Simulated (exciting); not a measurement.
# BiF3: the Bi L₃ edge from the Bethe–Salpeter equation

How far do the exchange and direct terms reshape the Bi L₃ edge of BiF3?

Calculated with exciting sodium; X-ray absorption, core-level Bethe-Salpeter equation, exchange and statically screened direct term, Tamm-Dancoff, all-electron LAPW+lo LDA.

### 1. The starting structure

It takes space group Fm-3m (No. 225, cubic). The conventional cell has a = 5.783 Å, b = 5.783 Å, c = 5.783 Å, α = 90.00°, β = 90.00°, γ = 90.00°. Bi has 8 F at 2.50 Å nearest. Nearest to F lie 4 F at 2.50 Å and 4 Bi at 2.50 Å. F has 8 F at 2.50 Å nearest. Farther neighbours and most contacts between anions are not listed.

Coordinates:

```
Bi F
1.0
     0.00000    2.89160    2.89160
     2.89160    0.00000    2.89160
     2.89160    2.89160    0.00000
Bi F
1 3
Direct
  0.00000 0.00000 0.00000
  0.75000 0.75000 0.75000
  0.25000 0.25000 0.25000
  0.50000 0.50000 0.50000
```

Differences between curves are given as r.m.s. difference over r.m.s. height.

### 2. Ground state

The species files are the program's own, with muffin-tin radii set in the input.

Input file input.xml:

```
<input>
  <title>BiF3</title>
  <structure speciespath="." autormt="false" epslat="1.0e-5">
    <crystal>
      <basevect>0.0000000000 5.4643320610 5.4643320610</basevect>
      <basevect>5.4643320610 0.0000000000 5.4643320610</basevect>
      <basevect>5.4643320610 5.4643320610 0.0000000000</basevect>
    </crystal>
    <species speciesfile="Bi.xml" rmt="2.295">
      <atom coord="0.0000000000 0.0000000000 0.0000000000"/>
    </species>
    <species speciesfile="F.xml" rmt="2.295">
      <atom coord="0.7500000000 0.7500000000 0.7500000000"/>
      <atom coord="0.2500000000 0.2500000000 0.2500000000"/>
      <atom coord="0.5000000000 0.5000000000 0.5000000000"/>
    </species>
  </structure>
  <groundstate do="fromscratch" xctype="LDA_PW" ngridk="4 4 4" rgkmax="7" gmaxvr="14" nempty="8" swidth="0.001" maxscl="100" epsengy="1e-5"/>
</input>
```

Launch:

```sh
$ OMP_NUM_THREADS=1 mpirun -n 2 exciting
```

Numbers of over 12 decimals in the logs are rounded to 6 here.

Log:

```text
EXCITING SODIUM started
********************************************************************************
* Ground-state run starting from atomic densities                              *
********************************************************************************
+ Starting initialization                                                      +
[... lattice and species ...]
 Spin treatment                             :    spin-unpolarised
 Number of Bravais lattice symmetries       :      48
[...]
+ Self-consistent loop stopped                                                 +
 STATE.OUT is written
********************************************************************************
* Groundstate module stopped                                                   *
********************************************************************************
 Total time spent (seconds)                 :        23.91
- CAUTION! Warnings have been written in file WARNING.OUT !                    -
| EXCITING SODIUM stopped                                                      =
[key lines of the parts left out:]
Total energy                               :    -21868.17971655
Fermi energy                               :         0.14826268
```

It took 26 s on 2 MPI ranks of Arm Neoverse V1, shared host.

The warnings file holds hints only, no warning.

The mesh shows a gap of 3.88 eV. Core levels (Dirac, from the valence top):

| atom | level | energy (eV) |
| --- | --- | --- |
| Bi | 3s1/2 | -3913.5 |
| Bi | 3p1/2 | -3626.7 |
| Bi | 3p3/2 | -3107.8 |
| Bi | 3d3/2 | -2637.0 |
| Bi | 3d5/2 | -2526.9 |
| Bi | 4s1/2 | -893.2 |
| Bi | 4p1/2 | -768.5 |
| Bi | 4p3/2 | -640.4 |
| Bi | 4d3/2 | -437.5 |
| Bi | 4d5/2 | -413.6 |
| Bi | 4f5/2 | -150.0 |
| Bi | 4f7/2 | -144.5 |
| Bi | 5s1/2 | -152.0 |
| Bi | 5p1/2 | -108.7 |
| Bi | 5p3/2 | -83.7 |

### 3. A richer basis for the empty states

Each species file gets more local orbitals, built from u and its energy derivative at 0.15 Ha and u at 0.9 Ha.

input.xml is that of step 2.

Input file SPECIES.xml, added lines:

```
<lo l="L">  <!-- L = 0, 1, 2, and 3 from Cs on -->
  <wf matchingOrder="0" trialEnergy="0.1500" searchE="false"/>
  <wf matchingOrder="1" trialEnergy="0.1500" searchE="false"/>
  <wf matchingOrder="0" trialEnergy="0.9000" searchE="false"/>
</lo>
```

Launch:

```sh
$ OMP_NUM_THREADS=1 mpirun -n 2 exciting
```

Log:

```text
EXCITING SODIUM started
********************************************************************************
* Ground-state run starting from atomic densities                              *
********************************************************************************
+ Starting initialization                                                      +
[... lattice and species ...]
 Spin treatment                             :    spin-unpolarised
 Number of Bravais lattice symmetries       :      48
[...]
+ Self-consistent loop stopped                                                 +
 STATE.OUT is written
********************************************************************************
* Groundstate module stopped                                                   *
********************************************************************************
 Total time spent (seconds)                 :        26.40
- CAUTION! Warnings have been written in file WARNING.OUT !                    -
| EXCITING SODIUM stopped                                                      =
[key lines of the parts left out:]
Total energy                               :    -21868.18281719
Fermi energy                               :         0.14932931
```

Run time: 27 s. Hardware: 2 MPI ranks.

Against the first ground state the total energy moves by -21 meV an atom and the gap by -0.01 eV.

### 4. Screening, kernels and BSE for Bi atom 1

The absorber has 8 F at 2.50 Å and 6 F at 2.89 Å (cube and octahedron, as in bcc, site symmetry m-3m).

input.xml, as its differences from that of step 3:

```diff
@@ -17,3 +17,19 @@
   </structure>
-  <groundstate do="fromscratch" xctype="LDA_PW" ngridk="4 4 4" rgkmax="7" gmaxvr="14" nempty="8" swidth="0.001" maxscl="100" epsengy="1e-5"/>
+  <groundstate do="skip" xctype="LDA_PW" ngridk="4 4 4" rgkmax="7" gmaxvr="14" nempty="8" swidth="0.001" maxscl="100" epsengy="1e-5"/>
+  <xs xstype="BSE" ngridk="4 4 4" ngridq="4 4 4" vkloff="0.097 0.273 0.493" rgkmax="7" nempty="23" gqmax="3" lmaxapwwf="5" lmaxemat="3" broad="0.10988" tevout="true">
+    <energywindow intv="487.780 489.397" points="439"/>
+    <screening screentype="full" nempty="41"/>
+    <BSE xas="true" xasspecies="1" xasatom="1" xasedge="L3" bsetype="singlet" nstlxas="1 19"/>
+    <qpointset>
+      <qpoint>0 0 0</qpoint>
+    </qpointset>
+    <plan>
+      <doonly task="xsgeneigvec"/>
+      <doonly task="writepmatxs"/>
+      <doonly task="scrgeneigvec"/>
+      <doonly task="scrwritepmat"/>
+      <doonly task="screen"/>
+      <doonly task="scrcoulint"/>
+    </plan>
+  </xs>
 </input>
```

Input file input.xml for the exchange start (cutoff and plan only):

```
  gqmax="2"
  <plan>
    <doonly task="exccoulint"/>
  </plan>
```

Input file input.xml for the last start (plan only):

```
  <plan>
    <doonly task="bse"/>
  </plan>
```

Launch:

```sh
$ OMP_NUM_THREADS=1 mpirun -n 2 exciting
$ OMP_NUM_THREADS=1 mpirun -n 2 exciting
$ OMP_NUM_THREADS=2 exciting
```

Log:

```text
| EXCITING SODIUM started for task xsgeneigvec ( 301)                          =
One-shot GS runs for BSE calculations
One-shot GS runs for k+qmt/2 grids
Info(xsgeneigvec): Generating eigenvectors for Q-point      1
Info(xsgeneigvec): Generation of eigenvectors finished
| EXCITING SODIUM started for task writepmatxs ( 320)                          =
Info(writepmatxs): Momentum matrix elements finished
| EXCITING SODIUM started for task scrgeneigvec ( 401)                         =
One-shot GS runs for BSE calculations
One-shot GS runs for k+qmt/2 grids
[...]
Info(setup_bse_block): Setting up RR part of hamiltonian
Info(setup_bse_block): Singlet spin state
Info(bse): Diagonalizing RR Hamiltonian (TDA)
Info(bse): Invoking Lapack routine ZHEEVR
      4864 eigen solutions found in the interval:
         i1=       1 i2=    4864
Info(bse): Writing excition energies and oscillator strengths to text file.
Info(makespectrum_dist): Making spectrum using formula for coupling with time reversed AR basis.
Info(makespectrum_dist): Using formalism for vanishing momentum transfer.
Info(writederived): Writing quantities derived from the macroscopic dielectric function.
Info(bselauncher): Spectrum finished for iqmt=  1
Info(bselauncher): All done for BSE type singlet
```

It took 24 min on 2 MPI ranks.

Wall time by task: xsgeneigvec 7.1 s, writepmatxs 17 s, scrgeneigvec 4.4 s, scrwritepmat 3.8 s, screen 1.9 min, scrcoulint 6.1 min, exccoulint 14 min, bse 97 s.

The Bi L₃ spectrum of Bi atom 1 (energy from the Kohn–Sham onset, core level to the lowest empty state found on the meshes used, 13285.17 eV; the ground-state mesh sets it, and the shifted mesh has its lowest transition 0.06 eV above it; Im ε scaled to the maximum of the singlet run; cut below the end of the band set):

| E (eV) | Im ε |
| --- | --- |
| -12.0 | 0.03 |
| -11.5 | 0.03 |
| -11.0 | 0.03 |
| -10.5 | 0.03 |
| -10.0 | 0.03 |
| -9.5 | 0.04 |
| -9.0 | 0.04 |
| -8.5 | 0.04 |
| -8.0 | 0.04 |
| -7.5 | 0.04 |
| -7.0 | 0.05 |
| -6.5 | 0.05 |
| -6.0 | 0.05 |
| -5.5 | 0.06 |
| -5.0 | 0.06 |
| -4.5 | 0.06 |
| -4.0 | 0.07 |
| -3.5 | 0.07 |
| -3.0 | 0.08 |
| -2.5 | 0.08 |
| -2.0 | 0.09 |
| -1.5 | 0.10 |
| -1.0 | 0.11 |
| -0.5 | 0.12 |
| 0.0 | 0.13 |
| 0.5 | 0.14 |
| 1.0 | 0.16 |
| 1.5 | 0.17 |
| 2.0 | 0.19 |
| 2.5 | 0.21 |
| 3.0 | 0.24 |
| 3.5 | 0.27 |
| 4.0 | 0.31 |
| 4.5 | 0.36 |
| 5.0 | 0.41 |
| 5.5 | 0.48 |
| 6.0 | 0.56 |
| 6.5 | 0.64 |
| 7.0 | 0.74 |
| 7.5 | 0.83 |
| 8.0 | 0.90 |
| 8.5 | 0.96 |
| 9.0 | 0.99 |
| 9.5 | 1.00 |
| 10.0 | 0.99 |
| 10.5 | 0.96 |
| 11.0 | 0.93 |
| 11.5 | 0.89 |
| 12.0 | 0.85 |
| 12.5 | 0.82 |
| 13.0 | 0.78 |
| 13.5 | 0.76 |
| 14.0 | 0.73 |
| 14.5 | 0.71 |
| 15.0 | 0.69 |
| 15.5 | 0.66 |
| 16.0 | 0.64 |
| 16.5 | 0.61 |
| 17.0 | 0.58 |
| 17.5 | 0.55 |
| 18.0 | 0.51 |

Maxima (height): 9.4 eV (1.00).

The Hamiltonian has 4864 rows. The lowest groups of eigenvalues and the brightest ones, on the scale above (the program counts from the shifted mesh's onset, 0.06 eV higher). Core spinors bring spin-forbidden partners, so dark means forbidden by spin or by symmetry, and the shifted mesh splits states that symmetry would keep together:

| energy (eV) | states within 10 meV | relative strength |
| --- | --- | --- |
| -1.942 | 12 | dark |
| -0.374 | 4 | 6.3e-4 |
| -0.344 | 4 | 6.3e-4 |
| -0.309 | 4 | 4.6e-4 |
| -0.181 | 4 | 6.2e-4 |
| -0.109 | 8 | 6.0e-4 |
| 7.953 | 8 | 1.00 |
| 8.790 | 4 | 0.15 |
| 8.836 | 4 | 0.089 |
| 8.878 | 4 | 0.15 |
| 8.926 | 4 | 0.099 |
| 9.395 | 8 | 0.066 |
| 9.435 | 4 | 0.063 |

### 5. Independent particles

input.xml, as its differences from that of step 4:

```diff
@@ -21,3 +21,3 @@
     <screening screentype="full" nempty="41"/>
-    <BSE xas="true" xasspecies="1" xasatom="1" xasedge="L3" bsetype="singlet" nstlxas="1 19"/>
+    <BSE xas="true" xasspecies="1" xasatom="1" xasedge="L3" bsetype="IP" nstlxas="1 19"/>
     <qpointset>
@@ -26,8 +26,3 @@
     <plan>
-      <doonly task="xsgeneigvec"/>
-      <doonly task="writepmatxs"/>
-      <doonly task="scrgeneigvec"/>
-      <doonly task="scrwritepmat"/>
-      <doonly task="screen"/>
-      <doonly task="scrcoulint"/>
+      <doonly task="bse"/>
     </plan>
```

Launch:

```sh
$ OMP_NUM_THREADS=2 exciting
```

Log:

```text
| EXCITING SODIUM started for task bse ( 445)                                  =
Info(bselauncher): Init time:    1.414192
Info(bselauncher): Setting up and diagonalizing BSE Hamiltonian.
Info(bselauncher): Using momentum transfer vectors from list :   1 to  1
Info(bselauncher): Distributing qmt-points over   1 processes.
Info(bselauncher): BSE type: IP
Info(bselauncher): Momentum transfer list index: iqmt=  1
Info(bselauncher): Momentum transfer: vqmtl=   0.000   0.000   0.000
Info(bse): Inspecting occupations...
Info(setranges_modxs): Number of non-reduced k-points:       64
[...]
highest unoccupied state:  37
  Opening gap with a scissor of:      0.000/H      0.000/eV
Info(select_transitions): Number of participating transitions:    4864
Info(bse): Selecting transitions...
Info(bse):bsegap (eV): 13285.231765
Info(bse): IP requested, nothing much to do
Info(bse): Writing excition energies and oscillator strengths to text file.
Info(makespectrum_dist): Making spectrum using formula for coupling with time reversed AR basis.
Info(makespectrum_dist): Using formalism for vanishing momentum transfer.
Info(writederived): Writing quantities derived from the macroscopic dielectric function.
Info(bselauncher): Spectrum finished for iqmt=  1
Info(bselauncher): All done for BSE type IP
```

Wall time 3 s (2 threads).

Maxima (height): 12.9 eV (0.87). Against the singlet run the r.m.s. difference is 37 %. Moving the earlier curve by +3.2 eV leaves 9 %. The highest maximum lies at 12.9 eV (0.87), against 9.4 eV (1.00).

### 6. Exchange alone

input.xml, as its differences from that of step 5:

```diff
@@ -21,3 +21,3 @@
     <screening screentype="full" nempty="41"/>
-    <BSE xas="true" xasspecies="1" xasatom="1" xasedge="L3" bsetype="IP" nstlxas="1 19"/>
+    <BSE xas="true" xasspecies="1" xasatom="1" xasedge="L3" bsetype="RPA" nstlxas="1 19"/>
     <qpointset>
```

Launch:

```sh
$ OMP_NUM_THREADS=2 exciting
```

Log:

```text
| EXCITING SODIUM started for task bse ( 445)                                  =
Info(bselauncher): Init time:    1.412110
Info(bselauncher): Setting up and diagonalizing BSE Hamiltonian.
Info(bselauncher): Using momentum transfer vectors from list :   1 to  1
Info(bselauncher): Distributing qmt-points over   1 processes.
Info(bselauncher): BSE type: RPA
Info(bselauncher): Momentum transfer list index: iqmt=  1
Info(bselauncher): Momentum transfer: vqmtl=   0.000   0.000   0.000
Info(bse): Inspecting occupations...
Info(setranges_modxs): Number of non-reduced k-points:       64
[...]
Info(setup_bse_block): Setting up RR part of hamiltonian
Info(setup_bse_block): Using RPA approximation
Info(bse): Diagonalizing RR Hamiltonian (TDA)
Info(bse): Invoking Lapack routine ZHEEVR
      4864 eigen solutions found in the interval:
         i1=       1 i2=    4864
Info(bse): Writing excition energies and oscillator strengths to text file.
Info(makespectrum_dist): Making spectrum using formula for coupling with time reversed AR basis.
Info(makespectrum_dist): Using formalism for vanishing momentum transfer.
Info(writederived): Writing quantities derived from the macroscopic dielectric function.
Info(bselauncher): Spectrum finished for iqmt=  1
Info(bselauncher): All done for BSE type RPA
```

Run time: 99 s. Hardware: 2 threads.

Maxima (height): 12.9 eV (0.87). The spectrum is that of the independent-particle run within 1 %.

### 7. Broadening

Changed against the first singlet run: half width (eV) from 2.99 to 8.97.

input.xml, as its differences from that of step 6:

```diff
@@ -18,6 +18,6 @@
   <groundstate do="skip" xctype="LDA_PW" ngridk="4 4 4" rgkmax="7" gmaxvr="14" nempty="8" swidth="0.001" maxscl="100" epsengy="1e-5"/>
-  <xs xstype="BSE" ngridk="4 4 4" ngridq="4 4 4" vkloff="0.097 0.273 0.493" rgkmax="7" nempty="23" gqmax="3" lmaxapwwf="5" lmaxemat="3" broad="0.10988" tevout="true">
+  <xs xstype="BSE" ngridk="4 4 4" ngridq="4 4 4" vkloff="0.097 0.273 0.493" rgkmax="7" nempty="23" gqmax="3" lmaxapwwf="5" lmaxemat="3" broad="0.32964" tevout="true">
     <energywindow intv="487.780 489.397" points="439"/>
     <screening screentype="full" nempty="41"/>
-    <BSE xas="true" xasspecies="1" xasatom="1" xasedge="L3" bsetype="RPA" nstlxas="1 19"/>
+    <BSE xas="true" xasspecies="1" xasatom="1" xasedge="L3" bsetype="singlet" nstlxas="1 19"/>
     <qpointset>
```

Launch:

```sh
$ OMP_NUM_THREADS=2 exciting
```

Log:

```text
| EXCITING SODIUM started for task bse ( 445)                                  =
Info(bselauncher): Init time:    1.414025
Info(bselauncher): Setting up and diagonalizing BSE Hamiltonian.
Info(bselauncher): Using momentum transfer vectors from list :   1 to  1
Info(bselauncher): Distributing qmt-points over   1 processes.
Info(bselauncher): BSE type: singlet
Info(bselauncher): Momentum transfer list index: iqmt=  1
Info(bselauncher): Momentum transfer: vqmtl=   0.000   0.000   0.000
Info(bse): Inspecting occupations...
[...]
Info(setup_bse_block): Setting up RR part of hamiltonian
Info(setup_bse_block): Singlet spin state
Info(bse): Diagonalizing RR Hamiltonian (TDA)
Info(bse): Invoking Lapack routine ZHEEVR
      4864 eigen solutions found in the interval:
         i1=       1 i2=    4864
Info(bse): Writing excition energies and oscillator strengths to text file.
Info(makespectrum_dist): Making spectrum using formula for coupling with time reversed AR basis.
Info(makespectrum_dist): Using formalism for vanishing momentum transfer.
Info(writederived): Writing quantities derived from the macroscopic dielectric function.
Info(bselauncher): Spectrum finished for iqmt=  1
Info(bselauncher): All done for BSE type singlet
```

It took 1.7 min on 2 threads.

The spectrum differs from the singlet run by 44 % r.m.s. The highest maximum lies at 11.3 eV (0.48), against 9.4 eV (1.00). Only the width of each line changes; the area stays. A table step wider than the lines misses their tops.

| E (eV) | first run | this run |
| --- | --- | --- |
| -12.0 | 0.03 | 0.07 |
| -11.0 | 0.03 | 0.08 |
| -10.0 | 0.03 | 0.09 |
| -9.0 | 0.04 | 0.09 |
| -8.0 | 0.04 | 0.10 |
| -7.0 | 0.05 | 0.11 |
| -6.0 | 0.05 | 0.12 |
| -5.0 | 0.06 | 0.13 |
| -4.0 | 0.07 | 0.15 |
| -3.0 | 0.08 | 0.16 |
| -2.0 | 0.09 | 0.18 |
| -1.0 | 0.11 | 0.20 |
| 0.0 | 0.13 | 0.22 |
| 1.0 | 0.16 | 0.25 |
| 2.0 | 0.19 | 0.27 |
| 3.0 | 0.24 | 0.30 |
| 4.0 | 0.31 | 0.33 |
| 5.0 | 0.41 | 0.36 |
| 6.0 | 0.56 | 0.40 |
| 7.0 | 0.74 | 0.42 |
| 8.0 | 0.90 | 0.45 |
| 9.0 | 0.99 | 0.47 |
| 10.0 | 0.99 | 0.48 |
| 11.0 | 0.93 | 0.48 |
| 12.0 | 0.85 | 0.48 |
| 13.0 | 0.78 | 0.48 |
| 14.0 | 0.73 | 0.46 |
| 15.0 | 0.69 | 0.45 |
| 16.0 | 0.64 | 0.43 |
| 17.0 | 0.58 | 0.41 |
| 18.0 | 0.51 | 0.38 |

[end of part 1 of 2]

[Banner, clock and machine lines of the logs are left out without a mark of their own.]

[Logs are printed without paths, hosts, clocks, repeated set-up lines and the standing remarks that a program may print on its own settings, such as how far it seeks lower states.]

[Hosts, paths, dates, database ids (printed as entryN), source tags and the programs' standing remarks are cut or masked in the printed files.]
